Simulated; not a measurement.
## Fe_Si in SiC (P6_3mc), charge −1

Wanted: the geometry of Fe_Si at charge −1 in SiC (P6_3mc), and the states that it brings. We take a cell of 108 host atoms with 1 Si taken out and 1 Fe put in.

Calculated with an electronic-structure code; plane-wave PAW DFT, r2SCAN; relaxation and single points of a defect supercell at fixed charge in a uniform background.

### 1. Set-up

The cell holds 108 atoms: 53 Si, 54 C and 1 Fe. Cell: a = 9.236 Å, b = 9.236 Å, c = 15.108 Å, α = 90.0°, β = 90.0°, γ = 120.0°. It derives from SiC (space group P6_3mc). Nearest the centre at fractional (0.667, 0.667, 0.500): Fe101 at 0.00 Å, C71 at 1.89 Å, C107 at 1.89 Å, C59 at 1.89 Å, C104 at 1.89 Å, Si77 at 3.08 Å, Si53 at 3.08 Å, Si5 at 3.08 Å. The cell carries charge −1.

Known beforehand: the electronic dielectric constant, (7.09, 7.09, 7.35), and the static one, (10.43, 10.43, 10.95), computed on the host (DFPT, PBEsol, on the r2SCAN cell), and a cell off the functional's own equilibrium shifts the ionic part.

The cell's shortest repeat is 9.2 Å.

The run is spin-polarised, with the moment locked to 1 μB.

### 2. Relaxation, r2SCAN

Random displacements of about 0.05 Å break the site symmetry at the start, so that the relaxation can reach a distorted minimum if there is one. Forces are taken at one point at (¼, ¼, ¼). The cell holds 1 electron more than the neutral one, with a uniform background that keeps it neutral on the whole. The electron count is odd, so at least one spin is unpaired; this run locks the moment at 1 μB.

File qm1_M1.relax/input.yaml:

```yaml
crystal:
  lattice:
    - [3.07866498, 0.0, 0.0]
    - [-1.53933249, 2.66620208, 0.0]
    - [0.0, 0.0, 15.1078644]
  atoms:
    - { symbol: Si, position: [0.33333333, 0.66666667, 0.8329854] }
    - { symbol: Si, position: [0.66666667, 0.33333333, 0.3329854] }
    - { symbol: Si, position: [0.66666667, 0.33333333, 0.66650102] }
    - { symbol: Si, position: [0.33333333, 0.66666667, 0.16650102] }
    - { symbol: Si, position: [0.0, 0.0, 0.49972248] }
    - { symbol: Si, position: [0.0, 0.0, 0.99972248] }
    - { symbol: C, position: [0.0, 0.0, 0.87436694] }
    - { symbol: C, position: [0.0, 0.0, 0.37436694] }
    - { symbol: C, position: [0.33333333, 0.66666667, 0.70799668] }
    - { symbol: C, position: [0.66666667, 0.33333333, 0.20799668] }
    - { symbol: C, position: [0.66666667, 0.33333333, 0.54152848] }
    - { symbol: C, position: [0.33333333, 0.66666667, 0.04152848] }
  supercell: [3, 3, 1]
  defects: [{ substitution: { at: 100, symbol: Fe } }]
total_charge: -1
basis:
  ecutwfc: 500
  xc_grid: 2
hamiltonian:
  xc: r2scan
  pseudopotentials: { kind: paw, paw: { folder: soft_1 } }
kpoints:
  mp_grid: { grid: [1, 1, 1], shift: [0.25, 0.25, 0.25] }
magnetization:
  spin_polarized: true
  initial_magnetization: 1
  spin_locking: { lock_magnetization: hard }
scf:
  occupations: { method: fixed }
  max_iter: 80
output:
  forces: true
  charged_corrections:
    epsilon: [7.09, 7.09, 7.35]
    static_epsilon: [10.43, 10.43, 10.95]
relax:
  f_tol: 0.02
  max_steps: 80
  random_displacement: { amplitude: 0.05, seed: 9432 }
checkpoint:
  write: "../qm1_M1.relax.run"
  compress: false
  write_wavefunctions: true
  write_every: 100000
```

The run is started by

```bash
$ dft run input.yaml --threads 4 --pin off --max-ram 15073MiB --backend cpu --events-out ev --progress --plain --runs-dir out
```

Numbers of over 12 decimals in the logs are rounded to 6 here.

The program printed:

```text
[... repeated set-up lines and file paths are left out, and long positions are rounded to six places ...]
Warning: This run holds its total moment fixed (magnetization.spin_locking.lock_magnetization: hard) and mixes its density by anderson or broyden (scf.mixing.algorithm, typed or taken by auto). [...]
Engine: dft, aarch64-unknown-linux-gnu
Pseudopotentials: kind: paw
Pseudopotential: Si, paw, valence charge 4, recommended cutoff 500 eV (meta_gga), soft_1/Si.paw
Pseudopotential: C, paw, valence charge 4, recommended cutoff 500 eV (meta_gga), soft_1/C.paw
Pseudopotential: Fe, paw, valence charge 16, recommended cutoff 500 eV (meta_gga), soft_1/Fe.paw
Functional definition: r2SCAN
  parameter k0 = 0.174
  parameter k1 = 0.065
  parameter a1 = 4.9479
  exchange = r2scan_x(k0 = k0, k1 = k1, a1 = a1)
  correlation = r2scan_c
Crystal: 108 atoms, lattice volume = 1116.095 Å³
Basis set: ecut = 500 eV, 28399 PW (Γ), exchange–correlation on 144×144×240 points (8 copies of the dense FFT grid, shifted against one another)
Bands: 331, of which v1, the nominal top of the filled ones, is band 223 counted from 1 (222 counted from 0)
Symmetry: 1 space group operations
k-points: 1
Non-local potential: Si, projectors of the file, l = 0: 2, l = 1: 2, l = 2: 1
Non-local potential: C, projectors of the file, l = 0: 2, l = 1: 2, l = 2: 1
Non-local potential: Fe, projectors of the file, l = 0: 3, l = 1: 2, l = 2: 3, l = 3: 1
PAW form: soft (Blöchl's): semilocal exchange-correlation on the pseudo side does not see the compensation charge
PAW frozen core: Si, regenerated for the run's functional (the file was generated under x = pbe(κ = 0.804, μ = 0.219515), c = pbe(β = 0.066725))
PAW frozen core: C, regenerated for the run's functional (the file was generated under x = pbe(κ = 0.804, μ = 0.219515), c = pbe(β = 0.066725))
PAW frozen core: Fe, regenerated for the run's functional (the file was generated under x = pbe(κ = 0.804, μ = 0.219515), c = pbe(β = 0.066725))
PAW one-centre angular grid: Si, 302 points (default); XC on 160 Gauss nodes
PAW one-centre angular grid: C, 302 points (default); XC on 219 of its mesh's 2255 points in the sphere
PAW one-centre angular grid: Fe, 590 points (default); XC on 160 Gauss nodes
Initial density: superposition of atomic densities (chi_scale 0.1, normalization cell, long waves kept (reshape's long-wave potential 0.33 eV rms))
Starting moments: Σ|m| = 1 μB on 108 of 108 sites
Initial wavefunctions: pseudopotential atomic-orbital guess
Functional: x = r2scan, c = r2scan; τ floored in thin density (d = 2e-4 eV/Å³)
SCF iter   1: F=—  HF=-52038.157602 eV  |F-HF|=—  |Δ(HF+E_count)|=         —  Δρ=7.49e-2 (↑7.49e-2 ↓7.21e-2)  dr2=3.13e2  dr2_τ=7.32e0  dr2_m=3.49e-1  M=1.000 μB ∫|m|=1.022 μB  β_m=1.20  ethr=3.10e-3  ⟨swp⟩=4.0  Hψ=2234  notcnv=0  defer=212
preconditioner: auto → Resta (q_TF=auto, 2.341 Å⁻¹)  ε∞=3.9  [insulator: Δε(μ)=0.145 eV  Ē_g=13.582 eV  n_scr=244 (ndim 8)  ℏωp=23.2 eV  f_vac=0.000  ε∞_Penn≈3.9]
spin=Collinear: Resta preconditioning applied to the charge; magnetization (m = ρ↑ − ρ↓) channel mixes plain (no charge-response kernel on spin).
SCF iter   2: F=—  HF=-51981.474141 eV  |F-HF|=—  |Δ(HF+E_count)|=    5.67e1  Δρ=4.75e-2 (↑4.75e-2 ↓4.66e-2)  dr2=1.10e2  dr2_τ=4.31e-1  dr2_m=6.42e-2  M=1.000 μB ∫|m|=1.069 μB  β_m=1.20  ethr=3.10e-3  ⟨swp⟩=4.0  Hψ=1165  notcnv=0  defer=208  κ⁻¹=1.0e0(r=1)
SCF iter   3: F=—  HF=-51968.461161 eV  |F-HF|=—  |Δ(HF+E_count)|=    1.30e1  Δρ=3.62e-2 (↑3.62e-2 ↓3.34e-2)  dr2=6.30e1  dr2_τ=2.37e-1  dr2_m=6.79e-2  M=1.000 μB ∫|m|=1.123 μB  β_m=1.20  ethr=3.10e-3  ⟨swp⟩=5.0  Hψ=1157  notcnv=0  defer=210  κ⁻¹=4.2e-1(r=2)
SCF iter   4: F=—  HF=-51962.968470 eV  |F-HF|=—  |Δ(HF+E_count)|=    5.49e0  Δρ=1.40e-2 (↑1.35e-2 ↓1.40e-2)  dr2=5.15e0  dr2_τ=2.82e-2  dr2_m=1.52e-2  M=1.000 μB ∫|m|=1.196 μB  β_m=1.20  ethr=3.10e-3  ⟨swp⟩=3.0  Hψ=1148  notcnv=0  defer=211  κ⁻¹=1.7e-2(r=3)
SCF iter   5: F=—  HF=-51963.551615 eV  |F-HF|=—  |Δ(HF+E_count)|=   5.83e-1  Δρ=8.78e-3 (↑8.78e-3 ↓8.69e-3)  dr2=1.97e0  dr2_τ=1.08e-2  dr2_m=2.75e-3  M=1.000 μB ∫|m|=1.252 μB  β_m=1.20  ethr=1.16e-3  ⟨swp⟩=2.0  Hψ=691  notcnv=0  defer=209  κ⁻¹=1.8e-3(r=4)
SCF iter   6: F=—  HF=-51963.907850 eV  |F-HF|=—  |Δ(HF+E_count)|=   3.56e-1  Δρ=2.38e-3 (↑2.38e-3 ↓1.25e-3)  dr2=9.30e-2  dr2_τ=9.52e-4  dr2_m=1.43e-2  M=1.000 μB ∫|m|=1.360 μB  β_m=1.20  ethr=4.43e-4  ⟨swp⟩=3.0  Hψ=1129  notcnv=0  defer=211  κ⁻¹=1.1e-4(r=5)
SCF iter   7: F=—  HF=-51963.946633 eV  |F-HF|=—  |Δ(HF+E_count)|=   3.88e-2  Δρ=9.11e-4 (↑8.48e-4 ↓9.11e-4)  dr2=1.75e-2  dr2_τ=2.03e-4  dr2_m=1.39e-3  M=1.000 μB ∫|m|=1.381 μB  β_m=1.20  ethr=2.09e-5  ⟨swp⟩=3.0  Hψ=914  notcnv=0  defer=213  κ⁻¹=8.2e-5(r=6)
SCF iter   8: F=—  HF=-51963.957035 eV  |F-HF|=—  |Δ(HF+E_count)|=   1.04e-2  Δρ=6.62e-4 (↑6.62e-4 ↓6.09e-4)  dr2=8.64e-3  dr2_τ=9.44e-5  dr2_m=3.84e-4  M=1.000 μB ∫|m|=1.408 μB  β_m=1.20  ethr=3.93e-6  ⟨swp⟩=2.0  Hψ=910  notcnv=0  defer=213  κ⁻¹=8.5e-6(r=7)
SCF iter   9: F=—  HF=-51963.973003 eV  |F-HF|=—  |Δ(HF+E_count)|=   1.60e-2  Δρ=3.33e-4 (↑3.33e-4 ↓3.27e-4)  dr2=1.46e-3  dr2_τ=2.25e-5  dr2_m=1.78e-4  M=1.000 μB ∫|m|=1.464 μB  β_m=1.20  ethr=1.94e-6  ⟨swp⟩=3.0  Hψ=1015  notcnv=0  defer=213  κ⁻¹=7.8e-7(r=8)
SCF iter  10: F=—  HF=-51963.981772 eV  |F-HF|=—  |Δ(HF+E_count)|=   8.77e-3  Δρ=2.63e-4 (↑2.63e-4 ↓2.51e-4)  dr2=6.27e-4  dr2_τ=1.26e-5  dr2_m=1.55e-4  M=1.000 μB ∫|m|=1.498 μB  β_m=1.20  ethr=3.28e-7  ⟨swp⟩=3.0  Hψ=1121  notcnv=0  defer=213  κ⁻¹=5.0e-7(r=8)
SCF iter  11: F=—  HF=-51963.986944 eV  |F-HF|=—  |Δ(HF+E_count)|=   5.17e-3  Δρ=2.04e-4 (↑2.04e-4 ↓1.87e-4)  dr2=3.89e-4  dr2_τ=6.71e-6  dr2_m=6.27e-5  M=1.000 μB ∫|m|=1.521 μB  β_m=1.20  ethr=1.41e-7  ⟨swp⟩=3.0  Hψ=914  notcnv=0  defer=213  κ⁻¹=3.1e-7(r=8)
SCF iter  12: F=—  HF=-51963.991557 eV  |F-HF|=—  |Δ(HF+E_count)|=   4.61e-3  Δρ=1.36e-4 (↑1.36e-4 ↓1.13e-4)  dr2=3.00e-4  dr2_τ=2.63e-6  dr2_m=2.12e-5  M=1.000 μB ∫|m|=1.548 μB  β_m=1.20  ethr=8.75e-8  ⟨swp⟩=3.5  Hψ=1273  notcnv=0  defer=213  κ⁻¹=4.8e-6(r=8)
SCF iter  13: F=—  HF=-51963.993141 eV  |F-HF|=—  |Δ(HF+E_count)|=   1.58e-3  Δρ=7.83e-5 (↑7.83e-5 ↓6.74e-5)  dr2=1.08e-4  dr2_τ=1.14e-6  dr2_m=8.83e-6  M=1.000 μB ∫|m|=1.563 μB  β_m=1.20  ethr=6.75e-8  ⟨swp⟩=4.0  Hψ=968  notcnv=0  defer=213  κ⁻¹=4.7e-6(r=8)
SCF iter  14: F=—  HF=-51963.993688 eV  |F-HF|=—  |Δ(HF+E_count)|=   5.47e-4  Δρ=6.07e-5 (↑6.07e-5 ↓4.56e-5)  dr2=4.32e-5  dr2_τ=6.17e-7  dr2_m=8.22e-6  M=1.000 μB ∫|m|=1.568 μB  β_m=1.20  ethr=2.43e-8  ⟨swp⟩=3.0  Hψ=913  notcnv=0  defer=213  κ⁻¹=5.8e-5(r=8)
[...]
SCF iter  11: F=—  HF=-51967.865024 eV  |F-HF|=—  |Δ(HF+E_count)|=   9.09e-6  Δρ=3.58e-6 (↑3.58e-6 ↓3.22e-6)  dr2=1.01e-7  dr2_τ=2.42e-9  dr2_m=3.99e-8  M=1.000 μB ∫|m|=1.719 μB  β_m=1.20  ethr=4.16e-11  ⟨swp⟩=4.0  Hψ=1355  notcnv=0  defer=205  κ⁻¹=4.7e-5(r=8)
SCF iter  12: F=—  HF=-51967.865029 eV  |F-HF|=—  |Δ(HF+E_count)|=   4.44e-6  Δρ=2.88e-6 (↑2.74e-6 ↓2.88e-6)  dr2=6.93e-8  dr2_τ=1.53e-9  dr2_m=1.99e-8  M=1.000 μB ∫|m|=1.719 μB  β_m=1.20  ethr=2.25e-11  ⟨swp⟩=6.0  Hψ=2265  notcnv=0  κ⁻¹=1.5e-4(r=8)
SCF iter  13: F=—  HF=-51967.865031 eV  |F-HF|=—  |Δ(HF+E_count)|=   2.86e-6  Δρ=2.18e-6 (↑1.99e-6 ↓2.18e-6)  dr2=3.50e-8  dr2_τ=8.38e-10  dr2_m=1.04e-8  M=1.000 μB ∫|m|=1.718 μB  β_m=1.20  ethr=1.56e-11  ⟨swp⟩=6.0  Hψ=2265  notcnv=0  κ⁻¹=4.3e-4(r=8)
SCF iter  14: F=—  HF=-51967.865033 eV  |F-HF|=—  |Δ(HF+E_count)|=   1.11e-6  Δρ=1.65e-6 (↑1.52e-6 ↓1.65e-6)  dr2=2.10e-8  dr2_τ=5.08e-10  dr2_m=7.23e-9  M=1.000 μB ∫|m|=1.718 μB  β_m=1.20  ethr=7.87e-12  ⟨swp⟩=5.0  Hψ=2022  notcnv=0  κ⁻¹=2.3e-3(r=8)
SCF iter  15: F=—  HF=-51967.865033 eV  |F-HF|=—  |Δ(HF+E_count)|=   8.68e-7  Δρ=1.17e-6 (↑1.10e-6 ↓1.17e-6)  dr2=1.15e-8  dr2_τ=2.78e-10  dr2_m=4.65e-9  M=1.000 μB ∫|m|=1.718 μB  β_m=1.20  ethr=4.73e-12  ⟨swp⟩=5.0  Hψ=2022  notcnv=0  κ⁻¹=3.1e-3(r=8)
SCF iter  16: F=-51967.865034 eV  HF=-51967.865034 eV  |F-HF|=1.11e-7  |Δ(HF+E_count)|=   6.27e-7  Δρ=8.66e-7 (↑8.02e-7 ↓8.66e-7)  dr2=7.43e-9  dr2_τ=1.66e-10  dr2_m=2.84e-9  M=1.000 μB ∫|m|=1.719 μB  ethr=2.58e-12  ⟨swp⟩=5.0  Hψ=2022  notcnv=0
SCF 6 converged in 16 iterations: F = -51967.865034 eV  dr2 = 7.43e-9
relax step   6: F+E_penalty+E_count = -51967.86503415 eV  Δ(F+E_penalty+E_count) = -3.841e-4 eV  max|allowed force component| = 1.669e-2 eV/Å  Δτ_max = 0.0040 Å  (16 SCF iters, accepted)
NSCF: frozen V_eff on 1 k-points
the band table was solved once a step of the walk had ended and its energy, with any forces and stress, was formed, with the checks that follow a solve (3488 applications of the Hamiltonian). They found nothing against the state; [...]
iter 1 solved again at ethr=1.69e-12 eV; its pass at ethr=3.10e-3 eV (dr2=7.51e-9 eV) is discarded
SCF iter   1: F=—  HF=-51967.865034 eV  |F-HF|=—  |Δ(HF+E_count)|=         —  Δρ=8.66e-7 (↑8.02e-7 ↓8.66e-7)  dr2=7.41e-9  dr2_τ=1.66e-10  dr2_m=2.84e-9  M=1.000 μB ∫|m|=1.719 μB  β_m=1.20  ethr=1.69e-12  ⟨swp⟩=2.0  Hψ=2237  notcnv=0
SCF iter   2: F=-51967.865034 eV  HF=-51967.865034 eV  |F-HF|=1.05e-7  |Δ(HF+E_count)|=   5.01e-8  Δρ=8.17e-7 (↑7.74e-7 ↓8.17e-7)  dr2=4.69e-9  dr2_τ=1.40e-10  dr2_m=2.62e-9  M=1.000 μB ∫|m|=1.719 μB  ethr=1.67e-12  ⟨swp⟩=4.0  Hψ=1562  notcnv=0
SCF 7 converged in 2 iterations: F = -51967.865034 eV  dr2 = 4.69e-9
NSCF: frozen V_eff on 1 k-points
the band table was solved once a step of the walk had ended and its energy, with any forces and stress, was formed, with the checks that follow a solve (2135 applications of the Hamiltonian). They found nothing against the state; [...]
SCF converged after 2 iterations
Stability not checked: this state was not tested for a lower state beside it, because the mixer in use, unlike msr1, does not test its closes by its own steps (another_mixer; see scf.mixing.algorithm and scf.lower_state_search)
Magnetization: 1.0000 μB (223.0000 up, 222.0000 down)
Absolute magnetization: 1.9147 μB (∫|ρ↑−ρ↓|, with the PAW one-centre terms)
Spin contamination: 0.5774 ħ² per cell (⟨S²⟩ above its minimum at these occupations)
Per-site moments (μB) at R_I (Å): [(1.0656664096502297e-5, 0.776170), (0.000252981, 0.775294), (-7.231837480226261e-5, 0.775525), [... 105 left out ...]
Free energy (F): -51967.865034 eV
Harris-Foulkes:  -51967.865034 eV  (|F-HF|=1.05e-7)
Internal energy: -51967.865034 eV  (E = F + TS)
E sigma→0 (E₀):  -51967.865034 eV
Fermi energy:    10.778488 (↑ 10.778488, ↓ 10.460691) eV
--- Per-component energies (eV) ---
  E_band       = 1026.239321
  E_kinetic    = 7513.985159
  E_local      = -9335.325606  (includes V_loc(G=0)·N_el)
  E_nonlocal   = 2656.171580
  E_hartree    = 3608.803900
  E_xc         = -5540.392403
  E_vxc        = -6481.349170  (∫ρ·V_xc dr)
  E_paw        = -34350.943083  (= ΣΔE_a)
  E_vpaw       = -850.706710  (= ΣTr[D̂ρ^β])
  E_aug_tail   = -0.000409  (compensation charges beyond the density's cutoff)
  E_vtau       = 305.856432  (kinetic-family band-sum trace: ∫τ·v_τ [+ j·A + Jᵃ·Aᵃ] dr)
  E_ewald      = -16514.485954
  E_core_change = -5.678218  (= ΣΔE_core)
  E_smearing   = -0.000000  (= −TS)
  E_closure    = -0.000000  (closes the sum)
  E_deformation_potential = -18.146431  (in the stress; not in F)
  Σ components = -51967.865034   (vs F -51967.865034, Δ=0.00e0)
--- Forces (eV/Å), atoms counted from 1 ---
  atom   1  Si    -0.00205767     0.00059672    -0.00043404
  atom   2  Si     0.00098743     0.00222682    -0.00247539
  [... 2 atoms left out ...]
  atom   5  Si     0.00049530     0.00311721    -0.00195411
  [... 47 atoms left out ...]
  atom  53  Si     0.00615750     0.00318692     0.00430710
  [... 5 atoms left out ...]
  atom  59  C     -0.00137728    -0.01666544     0.00461639
  [... 5 atoms left out ...]
  atom  65  Si     0.00355427    -0.00079173     0.00068455
  [... 5 atoms left out ...]
  atom  71  C     -0.00814684     0.00945804     0.00316531
  [... 5 atoms left out ...]
  atom  77  Si     0.00018531    -0.00710426     0.00069439
  [... 11 atoms left out ...]
  atom  89  Si    -0.00625612     0.00343563     0.00055307
  [... 11 atoms left out ...]
  atom 101  Fe     0.00867817     0.00361497     0.00564154
  [... 2 atoms left out ...]
  atom 104  C      0.00791712     0.00729579    -0.00397128
  [... 2 atoms left out ...]
  atom 107  C     -0.00990283    -0.00337398    -0.01234939
  [... 1 atom left out ...]
  max |Σ_I F_I| component: 6.66e-2 eV/Å
--- Charged-cell corrections in eV (Makov–Payne, q = -1.000 e, ε = [10.430, 10.430, 10.950]) ---
  F (periodic)     = -51967.865034  (uncorrected; the corrections below are reported, never added to it)
  E_corr1          = +0.166523  (monopole, q²α_M/2ε̄L, of the cell on which ε is isotropic)
  F Makov-Payne    = -51967.698511  (F + E_corr1; no measured alignment; for a localised charge, not one spread in a band: unchecked)
  no potential alignment in this run, which stands beside a crystal: run the host's input off dft write-host-input, and read the two finished runs by dft place-levels (neither reads a slab, a wire or a sheet, whose cell leaves a vacuum)
--- Band table (eV) ---
  k-point 0 ↑: bands = ["-79.5817", "-44.5726", "-44.4018", "-44.0872", [... 323 left out ...] "18.1365", "18.1573", "18.1892", "18.2205"]
  k-point 0 ↓: bands = ["-78.5108", "-43.4216", "-43.2862", "-43.2196", [... 323 left out ...] "18.1454", "18.1618", "18.1975", "18.2252"]
--- Relaxed structure (6 steps of the walk, 6 accepted, 0 SCFs on fresh bases) ---
  F+E_penalty+E_count = -51967.86503415 eV   max|allowed force component| = 1.669e-2 eV/Å
  atoms:
    - { symbol: Si, position: [0.111782, 0.221946, 0.832261] }
    - { symbol: Si, position: [0.221394, 0.111587, 0.332939] }
    [... 2 atoms left out ...]
    - { symbol: Si, position: [0.000195, -0.000135, 0.500058] }
    [... 47 atoms left out ...]
    - { symbol: Si, position: [0.333750, 0.333771, 0.499706] }
    [... 5 atoms left out ...]
    - { symbol: C, position: [0.548637, 0.436880, 0.542117] }
    [... 5 atoms left out ...]
    - { symbol: Si, position: [0.334555, 0.666941, 0.499525] }
    [... 5 atoms left out ...]
    - { symbol: C, position: [0.553674, 0.779337, 0.541873] }
    [... 5 atoms left out ...]
    - { symbol: Si, position: [0.666757, -0.000926, 0.499573] }
    [... 11 atoms left out ...]
    - { symbol: Si, position: [0.664954, 0.334648, 0.499502] }
    [... 11 atoms left out ...]
    - { symbol: Fe, position: [0.668667, 0.665801, 0.500169] }
    [... 2 atoms left out ...]
    - { symbol: C, position: [0.664776, 0.666906, 0.370588] }
    [... 2 atoms left out ...]
    - { symbol: C, position: [0.899098, 0.786216, 0.542952] }
    [... 1 atom left out ...]
```

Elapsed: 14 min, on 4 threads of Arm Neoverse V2, shared host; peak memory 5.4 GiB; 57 min of CPU time.

Step by step:

```csv
step,energy less that of the first step (eV),largest force component (eV/Å)
1,0.0000,2.6047
2,-2.9767,1.2593
3,-3.8075,0.7620
4,-3.8654,0.1104
5,-3.8688,0.0483
6,-3.8692,0.0167
```

The atoms that moved most (Å, from the sites as typed, ahead of the random displacement, the mean shift of all atoms taken out):

```csv
atom,dx,dy,dz,length
C107,0.056,0.066,0.026,0.090
C59,-0.029,-0.062,0.013,0.070
C104,-0.018,0.000,-0.053,0.056
C71,-0.024,0.011,0.009,0.028
Si29,-0.017,0.020,0.006,0.027
Fe101,0.023,-0.009,0.011,0.027
Si98,-0.022,0.000,0.013,0.026
Si89,-0.022,0.009,0.001,0.023
```

The largest force component ends at 0.0167 eV/Å, within the tolerance of 0.02 eV/Å. The energy fell by 3.87 eV, counted from the randomly displaced start.

Neighbours of Fe101 at the end:

```csv
atom,distance (Å)
C71,1.933
C59,1.938
C107,1.954
C104,1.958
Si29,3.039
Si89,3.042
Si51,3.056
Si99,3.059
Si98,3.062
Si63,3.073
Si5,3.074
Si50,3.075
Si53,3.080
Si77,3.087
Si65,3.091
Si62,3.099
```

[end of part 1 of 2]

[Logs are printed without paths, hosts, clocks, repeated set-up lines and the standing remarks that a program may print on its own settings, such as how far it seeks lower states.]

[Hosts, paths, dates, database ids (printed as entryN), source tags and the programs' standing remarks are cut or masked in the printed files.]

[A defect's name tells the site on which it was built; relaxed atoms can leave that site.]

[For some hosts the program warned that the k-mesh of the response run may be too coarse for force constants and the static dielectric constant; such warnings are not shown here.]
